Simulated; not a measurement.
Planning a run of the program on InS (Pnnm). The input:

```yaml
crystal:
  lattice:
    - [4.2482857298, 0.0, 0.0]
    - [0.0, 10.6270037992, 0.0]
    - [0.0, 0.0, 3.9193717774]
  atoms:
    - { symbol: In, position: [0.1146326138, 0.1203321321, 0.0] }
    - { symbol: In, position: [0.8853673862, 0.8796678679, 0.0] }
    - { symbol: In, position: [0.6146326138, 0.3796678679, 0.5] }
    - { symbol: In, position: [0.3853673862, 0.6203321321, 0.5] }
    - { symbol: S, position: [0.9965613422, 0.3506052688, 0.0] }
    - { symbol: S, position: [0.0034386578, 0.6493947312, 0.0] }
    - { symbol: S, position: [0.4965613422, 0.1493947312, 0.5] }
    - { symbol: S, position: [0.5034386578, 0.8506052688, 0.5] }
kpoints:
  mp_grid: { grid: [4, 2, 4] }
  band_path:
    path:
      - [0.0, 0.0, 0.0]
      - [0.5, 0.0, 0.0]
      - [0.5, 0.5, 0.0]
      - [0.0, 0.5, 0.0]
      - [0.0, 0.0, 0.5]
      - [0.5, 0.0, 0.5]
      - [0.5, 0.5, 0.5]
      - [0.0, 0.5, 0.5]
      - [0.4, 0.0, 0.0]
      - [0.0, 0.3, 0.0]
      - [0.35, 0.0, 0.0]
    npoints: 1
hamiltonian:
  xc: hse06
scf:
  occupations: { method: fixed }
  n_extra_bands: 6
output:
  eigenvalues: true
```

The database entry behind the starting cell differs from later determinations by our own check (old, unrefined inner coordinates), so it need not match the best structure at ambient conditions.

```sh
dft run input.yaml --threads 3 --pin off --max-ram 92160MiB --backend cuda --events-out ev --progress --plain --runs-dir out --devices 1 --max-vram 13GiB
```

**Question.** How long will it take on 1 × NVIDIA H100 80GB HBM3 (shared by 6 runs) with 3 threads of AMD EPYC 7R13 (Zen 3), shared host, and how much memory?

It took 34 s; on shared hardware allow 17 s to 68 s. Peak host memory was 1.4 GiB. The sizes that set the cost: 3457 plane waves a state, 18 irreducible k points and 14 SCF cycles.

Exact exchange couples every pair of k points and filled bands, so it costs far more than a semilocal run.

[Paths, hosts, dates, memory and timing lines, banners, echoed tables and standing remarks are left out of the program output.]

[Logs are printed without paths, hosts, clocks, repeated set-up lines and the standing remarks that a program may print on its own settings, such as how far it seeks lower states.]

[Runs of the session that timed out or met a known fault of the program may be left out.]

[Cells called generated may have been cut or substituted from an entry of the Crystallography Open Database or the Materials Project.]

[Hosts, paths, dates, database ids (printed as entryN), source tags and the programs' standing remarks are cut or masked in the printed files.]
